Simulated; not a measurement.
**The vacancy V_B (site 2) in B (R-3m) at charge +1**

Aim: the structure, spin and electronic states of V_B (site 2) in B (R-3m) with charge +1. The model is a cell of 96 host atoms with 1 B taken out.

Main program and level: unnamed code; plane-wave PAW DFT, PBEsol; relaxation and single points of a defect supercell at fixed charge in a uniform background.

## 1. The starting structure

The cell holds 95 atoms: 95 B. Its edges and angles: a = 10.057 Å, b = 10.057 Å, c = 10.057 Å, α = 58.0°, β = 58.0°, γ = 58.0°. It derives from B (space group R-3m). Nearest the centre at fractional (0.611, 0.611, 0.315): B58 at 1.77 Å, B35 at 1.77 Å, B74 at 1.79 Å, B29 at 1.79 Å, B52 at 1.79 Å, B80 at 1.99 Å, B79 at 1.99 Å, B36 at 2.67 Å. The cell carries charge +1.

The host's dielectric constants go in as inputs: (10.40, 10.40, 7.74) for the electrons alone, (10.58, 10.58, 7.78) with the ions, from a response run on this crystal (DFPT, PBEsol) at that run's own cell.

The cell's shortest repeat is 9.8 Å.

The run is spin-polarised, with the moment locked to 2 μB.

## 2. Relaxing the atoms, PBEsol

Each atom starts 0.05 Å or so off its site in a random direction: a symmetric start keeps its symmetry, and would miss off-centre moves and Jahn–Teller distortions. Forces are taken at one point at (¼, ¼, ¼). The cell holds 1 electron fewer than the neutral one, with a uniform background that keeps it neutral on the whole. The moment is locked at 2 μB to get this spin state; other moments, where tried, are runs of their own.

qp1_M2.relax/input.yaml

```yaml
crystal:
  lattice:
    - [2.43814393, 1.40766305, 4.16643309]
    - [-2.43814393, 1.40766305, 4.16643309]
    - [0.0, -2.8153261, 4.16643309]
  atoms:
    - { symbol: B, position: [0.01061714, 0.65382302, 0.01061714] }
    - { symbol: B, position: [0.01061714, 0.01061714, 0.65382302] }
    - { symbol: B, position: [0.65382302, 0.01061714, 0.01061714] }
    - { symbol: B, position: [0.34617698, 0.98938286, 0.98938286] }
    - { symbol: B, position: [0.98938286, 0.34617698, 0.98938286] }
    - { symbol: B, position: [0.98938286, 0.98938286, 0.34617698] }
    - { symbol: B, position: [0.22158835, 0.62980812, 0.22158835] }
    - { symbol: B, position: [0.22158835, 0.22158835, 0.62980812] }
    - { symbol: B, position: [0.62980812, 0.22158835, 0.22158835] }
    - { symbol: B, position: [0.37019188, 0.77841165, 0.77841165] }
    - { symbol: B, position: [0.77841165, 0.37019188, 0.77841165] }
    - { symbol: B, position: [0.77841165, 0.77841165, 0.37019188] }
  supercell: [2, 2, 2]
  defects: [{ vacancy: 79 }]
total_charge: 1
basis:
  ecutwfc: 420
  xc_grid: 2
hamiltonian:
  xc: pbesol
  pseudopotentials: { kind: paw, paw: { folder: soft_1 }, xc_functional: pbe }
kpoints:
  mp_grid: { grid: [1, 1, 1], shift: [0.25, 0.25, 0.25] }
magnetization:
  spin_polarized: true
  initial_magnetization: 2
  spin_locking: { lock_magnetization: hard }
scf:
  occupations: { method: fixed }
  max_iter: 80
output:
  forces: true
  charged_corrections: { epsilon: [10.4, 10.4, 7.74], static_epsilon: [10.58, 10.58, 7.78] }
relax:
  f_tol: 0.02
  max_steps: 80
  random_displacement: { amplitude: 0.05, seed: 3876 }
checkpoint:
  write: "../qp1_M2.relax.run"
  compress: false
  write_wavefunctions: true
  write_every: 100000
```

Command:

```bash
dft run input.yaml --threads 4 --pin off --max-ram 7536MiB --backend cpu --events-out ev --progress --plain --runs-dir out
```

Numbers of over 12 decimals in the logs are rounded to 6 here.

Log:

```text
[... repeated set-up lines and file paths are left out, and long positions are rounded to six places ...]
Engine: dft, x86_64-unknown-linux-gnu
Pseudopotentials: kind: paw
Pseudopotential: B, paw, valence charge 3, recommended cutoff 420 eV (normal), soft_1/B.paw
Functional definition: PBEsol
  exchange = pbesol_x
  correlation = pbesol_c
Crystal: 95 atoms, lattice volume = 686.379 Å³
Basis set: ecut = 420 eV, 13449 PW (Γ), exchange–correlation on 144×144×144 points (8 copies of the dense FFT grid, shifted against one another)
Bands: 238, of which v1, the nominal top of the filled ones, is band 142 counted from 1 (141 counted from 0)
Symmetry: 1 space group operations
k-points: 1
Non-local potential: B, projectors of the file, l = 0: 2, l = 1: 2, l = 2: 1
PAW form: soft (Blöchl's): semilocal exchange-correlation on the pseudo side does not see the compensation charge
PAW frozen core: B, regenerated for the run's functional, and the local potential with it (the file was generated under x = pbe(κ = 0.804, μ = 0.219515), c = pbe(β = 0.066725))
PAW one-centre angular grid: B, 110 points (default); XC on 64 Gauss nodes
Initial density: superposition of atomic densities (chi_scale 0.1, normalization cell)
Starting moments: Σ|m| = 2 μB on 95 of 95 sites
Initial wavefunctions: pseudopotential atomic-orbital guess
Functional: x = pbesol(κ = 0.804, μ = 0.123457), c = pbesol(β = 0.046)
SCF iter   1: F=—  HF=-14540.338444 eV  |F-HF|=—  |Δ(HF+E_count)|=         —  Δρ=4.84e-2 (↑4.76e-2 ↓4.84e-2)  dr2=9.86e1  dr2_m=1.90e-1  M=2.000 μB ∫|m|=2.001 μB  β_m=0.30  ethr=3.10e-3  ⟨swp⟩=5.0  Hψ=1958  notcnv=0  defer=182
preconditioner: auto → Resta (q_TF=auto, 2.355 Å⁻¹)  ε∞=4.5  [insulator: Δε(μ)=0.169 eV  Ē_g=12.837 eV  n_scr=156 (ndim 8)  ℏωp=23.9 eV  f_vac=0.000  ε∞_Penn≈4.5]
spin=Collinear: Resta preconditioning applied to the charge; magnetization (m = ρ↑ − ρ↓) channel mixes plain (no charge-response kernel on spin).
SCF iter   2: F=—  HF=-14522.380737 eV  |F-HF|=—  |Δ(HF+E_count)|=    1.80e1  Δρ=3.35e-2 (↑3.35e-2 ↓3.32e-2)  dr2=4.58e1  dr2_m=5.73e-2  M=2.000 μB ∫|m|=2.016 μB  β_m=0.60  ethr=3.10e-3  ⟨swp⟩=2.0  Hψ=696  notcnv=0  defer=182
SCF iter   3: F=—  HF=-14508.356559 eV  |F-HF|=—  |Δ(HF+E_count)|=    1.40e1  Δρ=1.83e-2 (↑7.47e-3 ↓1.83e-2)  dr2=1.62e1  dr2_m=3.08e-1  M=2.000 μB ∫|m|=2.081 μB  β_m=0.51  ethr=3.10e-3  ⟨swp⟩=3.0  Hψ=859  notcnv=0  defer=181
SCF iter   4: F=—  HF=-14506.092295 eV  |F-HF|=—  |Δ(HF+E_count)|=    2.26e0  Δρ=3.86e-3 (↑3.58e-3 ↓3.86e-3)  dr2=6.10e-1  dr2_m=3.92e-3  M=2.000 μB ∫|m|=2.128 μB  β_m=0.73  ethr=3.10e-3  ⟨swp⟩=2.0  Hψ=454  notcnv=0  defer=187
SCF iter   5: F=—  HF=-14505.999878 eV  |F-HF|=—  |Δ(HF+E_count)|=   9.24e-2  Δρ=1.13e-3 (↑1.07e-3 ↓1.13e-3)  dr2=7.82e-2  dr2_m=1.64e-4  M=2.000 μB ∫|m|=2.144 μB  β_m=0.73  ethr=2.15e-4  ⟨swp⟩=2.5  Hψ=739  notcnv=0  defer=187
SCF iter   6: F=—  HF=-14505.996235 eV  |F-HF|=—  |Δ(HF+E_count)|=   3.64e-3  Δρ=4.91e-4 (↑4.70e-4 ↓4.91e-4)  dr2=9.11e-3  dr2_m=5.92e-5  M=2.000 μB ∫|m|=2.149 μB  β_m=0.86  ethr=2.76e-5  ⟨swp⟩=2.0  Hψ=467  notcnv=0  defer=188
SCF iter   7: F=—  HF=-14506.000537 eV  |F-HF|=—  |Δ(HF+E_count)|=   4.30e-3  Δρ=1.58e-4 (↑1.40e-4 ↓1.58e-4)  dr2=1.36e-3  dr2_m=5.90e-6  M=2.000 μB ∫|m|=2.149 μB  β_m=0.87  ethr=3.21e-6  ⟨swp⟩=2.0  Hψ=620  notcnv=0  defer=188
SCF iter   8: F=—  HF=-14506.000639 eV  |F-HF|=—  |Δ(HF+E_count)|=   1.02e-4  Δρ=6.50e-5 (↑4.55e-5 ↓6.50e-5)  dr2=2.41e-4  dr2_m=2.84e-6  M=2.000 μB ∫|m|=2.148 μB  β_m=0.86  ethr=4.80e-7  ⟨swp⟩=2.0  Hψ=591  notcnv=0  defer=188
SCF iter   9: F=—  HF=-14506.000662 eV  |F-HF|=—  |Δ(HF+E_count)|=   2.25e-5  Δρ=3.14e-5 (↑1.51e-5 ↓3.14e-5)  dr2=3.84e-5  dr2_m=1.13e-6  M=2.000 μB ∫|m|=2.148 μB  β_m=0.91  ethr=8.49e-8  ⟨swp⟩=2.0  Hψ=471  notcnv=0  defer=188
SCF iter  10: F=—  HF=-14506.000665 eV  |F-HF|=—  |Δ(HF+E_count)|=   2.84e-6  Δρ=1.29e-5 (↑4.68e-6 ↓1.29e-5)  dr2=6.72e-6  dr2_m=2.04e-7  M=2.000 μB ∫|m|=2.148 μB  β_m=0.87  ethr=3.52e-9  ⟨swp⟩=4.0  Hψ=1056  notcnv=0
SCF iter  11: F=—  HF=-14506.000664 eV  |F-HF|=—  |Δ(HF+E_count)|=   7.77e-7  Δρ=6.61e-6 (↑1.84e-6 ↓6.61e-6)  dr2=1.51e-6  dr2_m=6.37e-8  M=2.000 μB ∫|m|=2.148 μB  β_m=0.87  ethr=2.37e-9  ⟨swp⟩=3.0  Hψ=878  notcnv=0
SCF iter  12: F=-14506.000663 eV  HF=-14506.000663 eV  |F-HF|=4.44e-8  |Δ(HF+E_count)|=   2.82e-7  Δρ=1.19e-6 (↑1.19e-6 ↓1.18e-6)  dr2=8.98e-8  dr2_m=6.13e-10  M=2.000 μB ∫|m|=2.148 μB  ethr=5.32e-10  ⟨swp⟩=3.0  Hψ=781  notcnv=0
SCF 1 converged in 12 iterations: F = -14506.000663 eV  dr2 = 8.98e-8
  greatest PAW one-centre occupation: 0.560 electrons in one spin orbital (limit 2), on the B atom at site 49 (counted from 0), in its partial waves of l = 0
relax step   1: F+E_penalty+E_count = -14506.00066341 eV  Δ(F+E_penalty+E_count) = +0.000e0 eV  max|allowed force component| = 2.960e0 eV/Å  Δτ_max = 0.0000 Å  (12 SCF iters, dr2 threshold 1.00e-5 eV, accepted)
[... the SCF cycles and remarks between the steps are left out from here to the last step ...]
relax step   2: F+E_penalty+E_count = -14508.35556749 eV  Δ(F+E_penalty+E_count) = -2.355e0 eV  max|allowed force component| = 1.419e0 eV/Å  Δτ_max = 0.0849 Å  (5 SCF iters, dr2 threshold 1.00e-4 eV, accepted)
relax step   3: F+E_penalty+E_count = -14508.97628430 eV  Δ(F+E_penalty+E_count) = -6.207e-1 eV  max|allowed force component| = 6.787e-1 eV/Å  Δτ_max = 0.2000 Å  (6 SCF iters, dr2 threshold 1.00e-4 eV, accepted)
relax step   4: F+E_penalty+E_count = -14509.13477113 eV  Δ(F+E_penalty+E_count) = -1.585e-1 eV  max|allowed force component| = 1.967e0 eV/Å  Δτ_max = 0.1798 Å  (5 SCF iters, dr2 threshold 1.00e-4 eV, accepted)
relax step   5: F+E_penalty+E_count = -14509.35274629 eV  Δ(F+E_penalty+E_count) = -2.180e-1 eV  max|allowed force component| = 5.630e-1 eV/Å  Δτ_max = 0.0937 Å  (5 SCF iters, dr2 threshold 1.00e-4 eV, accepted)
relax step   6: F+E_penalty+E_count = -14509.36686516 eV  Δ(F+E_penalty+E_count) = -1.412e-2 eV  max|allowed force component| = 7.678e-2 eV/Å  Δτ_max = 0.0181 Å  (4 SCF iters, dr2 threshold 2.60e-5 eV, accepted)
SCF iter   1: F=—  HF=-14509.367509 eV  |F-HF|=—  |Δ(HF+E_count)|=         —  Δρ=1.31e-4 (↑1.31e-4 ↓1.31e-4)  dr2=6.65e-4  dr2_m=3.53e-7  M=2.000 μB ∫|m|=2.140 μB  β_m=0.30  ethr=2.99e-6  ⟨swp⟩=4.0  Hψ=886  notcnv=0  defer=188
SCF iter   2: F=—  HF=-14509.367397 eV  |F-HF|=—  |Δ(HF+E_count)|=   1.12e-4  Δρ=8.71e-5 (↑8.71e-5 ↓8.65e-5)  dr2=2.23e-4  dr2_m=1.71e-7  M=2.000 μB ∫|m|=2.140 μB  β_m=0.53  ethr=2.34e-7  ⟨swp⟩=1.0  Hψ=492  notcnv=0  defer=176
SCF iter   3: F=—  HF=-14509.367332 eV  |F-HF|=—  |Δ(HF+E_count)|=   6.52e-5  Δρ=1.82e-5 (↑1.82e-5 ↓1.80e-5)  dr2=6.05e-6  dr2_m=1.33e-8  M=2.000 μB ∫|m|=2.140 μB  β_m=0.65  ethr=7.86e-8  ⟨swp⟩=2.0  Hψ=534  notcnv=0  defer=176
SCF iter   4: F=—  HF=-14509.367520 eV  |F-HF|=—  |Δ(HF+E_count)|=   1.88e-4  Δρ=2.61e-6 (↑2.61e-6 ↓2.58e-6)  dr2=1.81e-7  dr2_m=7.90e-10  M=2.000 μB ∫|m|=2.140 μB  β_m=0.70  ethr=2.13e-9  ⟨swp⟩=2.0  Hψ=574  notcnv=0  defer=176
SCF iter   5: F=-14509.367520 eV  HF=-14509.367520 eV  |F-HF|=4.65e-9  |Δ(HF+E_count)|=   2.41e-8  Δρ=7.10e-7 (↑7.06e-7 ↓7.10e-7)  dr2=1.48e-8  dr2_m=1.08e-10  M=2.000 μB ∫|m|=2.140 μB  ethr=3.52e-11  ⟨swp⟩=3.0  Hψ=1052  notcnv=0
SCF 7 converged in 5 iterations: F = -14509.367520 eV  dr2 = 1.48e-8
relax step   7: F+E_penalty+E_count = -14509.36752044 eV  Δ(F+E_penalty+E_count) = -6.553e-4 eV  max|allowed force component| = 1.425e-2 eV/Å  Δτ_max = 0.0034 Å  (5 SCF iters, accepted)
NSCF: frozen V_eff on 1 k-points
the band table was solved once a step of the walk had ended and its energy, with any forces and stress, was formed, with the checks that follow a solve (2524 applications of the Hamiltonian). They found nothing against the state; [...]
SCF converged after 5 iterations
Magnetization: 2.0000 μB (143.0000 up, 141.0000 down)
Absolute magnetization: 2.1423 μB (∫|ρ↑−ρ↓|, with the PAW one-centre terms)
Spin contamination: 0.0029 ħ² per cell (⟨S²⟩ above its minimum at these occupations)
Per-site moments (μB) at R_I (Å): [(0.00090347, 0.686908), (0.00189445, 0.685140), (0.000905761, 0.686960), [... 92 left out ...]
Free energy (F): -14509.367520 eV
Harris-Foulkes:  -14509.367520 eV  (|F-HF|=4.65e-9)
Internal energy: -14509.367520 eV  (E = F + TS)
E sigma→0 (E₀):  -14509.367520 eV
Fermi energy:    8.979241 (↑ 9.013116, ↓ 8.333140) eV
--- Per-component energies (eV) ---
  E_band       = 719.148589
  E_kinetic    = 4730.586552
  E_local      = -2552.002127  (includes V_loc(G=0)·N_el)
  E_nonlocal   = 750.972397
  E_hartree    = 851.264228
  E_xc         = -3104.444531
  E_vxc        = -3665.934145  (∫ρ·V_xc dr)
  E_paw        = -7127.956019  (= ΣΔE_a)
  E_vpaw       = -247.003064  (= ΣTr[D̂ρ^β])
  E_aug_tail   = 0.000631  (compensation charges beyond the density's cutoff)
  E_ewald      = -8059.186189
  E_core_change = 1.397536  (= ΣΔE_core)
  E_smearing   = -0.000000  (= −TS)
  E_closure    = -0.000000  (closes the sum)
  E_deformation_potential = 18.804943  (in the stress; not in F)
  Σ components = -14509.367520   (vs F -14509.367520, Δ=0.00e0)
--- Forces (eV/Å), atoms counted from 1 ---
  atom   1  B     -0.00161862    -0.00110790     0.00357562
  atom   2  B      0.00078176    -0.00061264     0.00081994
  [... 26 atoms left out ...]
  atom  29  B     -0.00232874    -0.00138147    -0.00161419
  [... 5 atoms left out ...]
  atom  35  B     -0.00019209     0.00151510     0.00405523
  atom  36  B      0.00100158    -0.00205751     0.00002724
  [... 2 atoms left out ...]
  atom  39  B     -0.00201990     0.00436605    -0.00205337
  [... 12 atoms left out ...]
  atom  52  B     -0.00103413     0.00008247    -0.00353314
  [... 5 atoms left out ...]
  atom  58  B      0.00055437     0.00291281    -0.00089215
  [... 1 atom left out ...]
  atom  60  B      0.00060735     0.00358246    -0.00119690
  [... 13 atoms left out ...]
  atom  74  B      0.00657581    -0.00229963     0.00021455
  [... 4 atoms left out ...]
  atom  79  B      0.01371380    -0.00470662     0.00073599
  atom  80  B     -0.01425152    -0.00271967     0.00258428
  [... 15 atoms left out ...]
  max |Σ_I F_I| component: 1.63e-5 eV/Å
--- Charged-cell corrections in eV (Makov–Payne, q = +1.000 e, ε = [10.580, 10.580, 7.780]) ---
  F (periodic)     = -14509.367520  (uncorrected; the corrections below are reported, never added to it)
  E_corr1          = +0.245165  (monopole, q²α_M/2ε̄L, of the cell on which ε is isotropic)
  F Makov-Payne    = -14509.122356  (F + E_corr1; no measured alignment; for a localised charge, not one spread in a band: unchecked)
  no potential alignment in this run, which stands beside a crystal: run the host's input off dft write-host-input, and read the two finished runs by dft place-levels (neither reads a slab, a wire or a sheet, whose cell leaves a vacuum)
--- Band table (eV) ---
  k-point 0 ↑: bands = ["-7.1604", "-6.6467", "-6.3269", "-6.3103", [... 230 left out ...] "18.5647", "18.6727", "18.6790", "18.6979"]
  k-point 0 ↓: bands = ["-7.1162", "-6.6290", "-6.2814", "-6.2665", [... 230 left out ...] "18.6057", "18.7142", "18.7169", "18.7396"]
--- Relaxed structure (7 steps of the walk, 7 accepted, 0 SCFs on fresh bases) ---
  F+E_penalty+E_count = -14509.36752044 eV   max|allowed force component| = 1.425e-2 eV/Å
  atoms:
    - { symbol: B, position: [0.001082, 0.328930, 0.007960] }
    - { symbol: B, position: [0.006125, 0.005745, 0.325241] }
    [... 26 atoms left out ...]
    - { symbol: B, position: [0.488845, 0.669567, 0.504229] }
    [... 5 atoms left out ...]
    - { symbol: B, position: [0.389002, 0.685758, 0.390806] }
    - { symbol: B, position: [0.399546, 0.873726, 0.192439] }
    [... 2 atoms left out ...]
    - { symbol: B, position: [0.326594, 0.503498, 0.507161] }
    [... 12 atoms left out ...]
    - { symbol: B, position: [0.669984, 0.488385, 0.504350] }
    [... 5 atoms left out ...]
    - { symbol: B, position: [0.686085, 0.388759, 0.390848] }
    [... 1 atom left out ...]
    - { symbol: B, position: [0.874049, 0.399155, 0.192538] }
    [... 13 atoms left out ...]
    - { symbol: B, position: [0.502503, 0.502364, 0.331647] }
    [... 4 atoms left out ...]
    - { symbol: B, position: [0.627182, 0.804374, 0.108769] }
    - { symbol: B, position: [0.804704, 0.626770, 0.108837] }
    [... 15 atoms left out ...]
```

Run time: 34 s. Hardware: 4 threads of AMD EPYC 9B45 (Zen 5), shared host; peak memory 2.1 GiB.

Relaxation path:

| step | energy less that of the first step (eV) | largest force component (eV/Å) |
| --- | --- | --- |
| 1 | 0.0000 | 2.9596 |
| 2 | -2.3549 | 1.4190 |
| 3 | -2.9756 | 0.6787 |
| 4 | -3.1341 | 1.9669 |
| 5 | -3.3521 | 0.5630 |
| 6 | -3.3662 | 0.0768 |
| 7 | -3.3669 | 0.0143 |

The atoms that moved most (Å, from the sites as typed, ahead of the random displacement):

| atom | dx | dy | dz | length |
| --- | --- | --- | --- | --- |
| B60 | -0.124 | -0.056 | 0.019 | 0.138 |
| B36 | 0.124 | -0.055 | 0.019 | 0.137 |
| B79 | 0.130 | 0.028 | 0.032 | 0.136 |
| B80 | -0.129 | 0.028 | 0.032 | 0.136 |
| B52 | 0.014 | -0.080 | 0.003 | 0.082 |
| B29 | -0.013 | -0.080 | 0.002 | 0.081 |
| B7 | -0.045 | -0.038 | 0.016 | 0.061 |
| B9 | 0.045 | -0.038 | 0.016 | 0.061 |

The largest force component ends at 0.0143 eV/Å, within the tolerance of 0.02 eV/Å. The energy fell by 3.37 eV, counted from the randomly displaced start.

Neighbours of the ideal centre at the end:

| atom | distance (Å) |
| --- | --- |
| B35 | 1.775 |
| B58 | 1.777 |
| B74 | 1.809 |
| B29 | 1.852 |
| B52 | 1.855 |
| B79 | 1.954 |
| B80 | 1.955 |
| B36 | 2.528 |
| B60 | 2.531 |

Among the atoms that came to bonding distance: B80–B79 1.73 Å (from 1.99).

## 3. Single point

Defect states can disperse in a cell of this size, so the energy is taken again at a 2×2×2 shifted mesh, on the relaxed structure. This run also reports how far each state near the gap is spread, and the spin density at the nuclei.

The sampling is now a 2×2×2 shifted mesh.

qp1_M2.point/input.yaml

```yaml
crystal:
  checkpoint: "../qp1_M2.relax.run"
  host: checkpoint
total_charge: 1
basis:
  ecutwfc: 420
  xc_grid: 2
hamiltonian:
  xc: pbesol
  pseudopotentials: { kind: paw, paw: { folder: soft_1 }, xc_functional: pbe }
kpoints:
  mp_grid: { grid: [2, 2, 2], shift: [0.5, 0.5, 0.5] }
magnetization:
  spin_polarized: true
  initial_magnetization: 2
  spin_locking: { lock_magnetization: hard }
scf:
  occupations: { method: fermi_dirac, width: 0.01 }
  max_iter: 80
output:
  forces: true
  eigenvalues: true
  charged_corrections:
    epsilon: [10.4, 10.4, 7.74]
    static_epsilon: [10.58, 10.58, 7.78]
    defect_position: [0.610794, 0.610794, 0.314904]
  eigenstates: { localisation: true }
  populations: true
  efg: {}
checkpoint:
  read: "../qp1_M2.relax.run"
  write: "../qp1_M2.point.run"
  compress: false
  write_wavefunctions: false
  write_every: 100000
```

Log:

```text
Error: inconsistent input (output.charged_corrections.static_epsilon): in a host of one element the moves of its sublattices along the charge's field cancel in the sum by which one of two constants is taken: a run that moves no atom types one constant, with [...]
```

Elapsed: 0.09 s, on 4 threads; peak memory 0.097 GiB.

The program refused the input before any cycle.

The program's message: “Error: inconsistent input (output.charged_corrections.static_epsilon): in a host of one element the moves of its sublattices along the charge's field cancel in the sum by which one of two constants is …”

## 4. Summary of results

| Quantity | Value |
| --- | --- |
| charge | +1 |
| total moment | 2.00 μB, locked in the input |
| energy over the lowest state of this charge, uncorrected | 0.12 eV |
| energy gained in the first finished relaxation of this state as set up | 3.37 eV, from the randomly displaced start |
| largest displacement from the ideal sites | 0.14 Å |
| atoms nearest to the centre | B 1.77, B 1.78, B 1.81, B 1.85, B 1.85, B 1.95, B 1.95 Å |

**Reading.** At charge +1 the cell relaxes by 3.37 eV from its start (a figure that depends in part on that start) in its first finished relaxation; after the last one (PBEsol) atoms stand up to 0.14 Å from the ideal sites. Another run of this charge, with another spin or start, lies 0.12 eV lower under PBEsol at one point at (¼, ¼, ¼), a margin that sampling or further relaxation can turn. The energy fell by 3.367 eV from the randomly displaced start; against the sites as typed, B60 ends farthest off, by 0.14 Å. The character of the states at the filling edge was not obtained, because no run with that analysis finished for this charge. Keep in mind: one k-point off the zone centre stands for the whole zone; PBEsol makes the gap too small and tends to spread out bound carriers.

[Logs are printed without paths, hosts, clocks, repeated set-up lines and the standing remarks that a program may print on its own settings, such as how far it seeks lower states.]

[Hosts, paths, dates, database ids (printed as entryN), source tags and the programs' standing remarks are cut or masked in the printed files.]

[A defect's name tells the site on which it was built; relaxed atoms can leave that site.]

[For some hosts the program warned that the k-mesh of the response run may be too coarse for force constants and the static dielectric constant; such warnings are not shown here.]
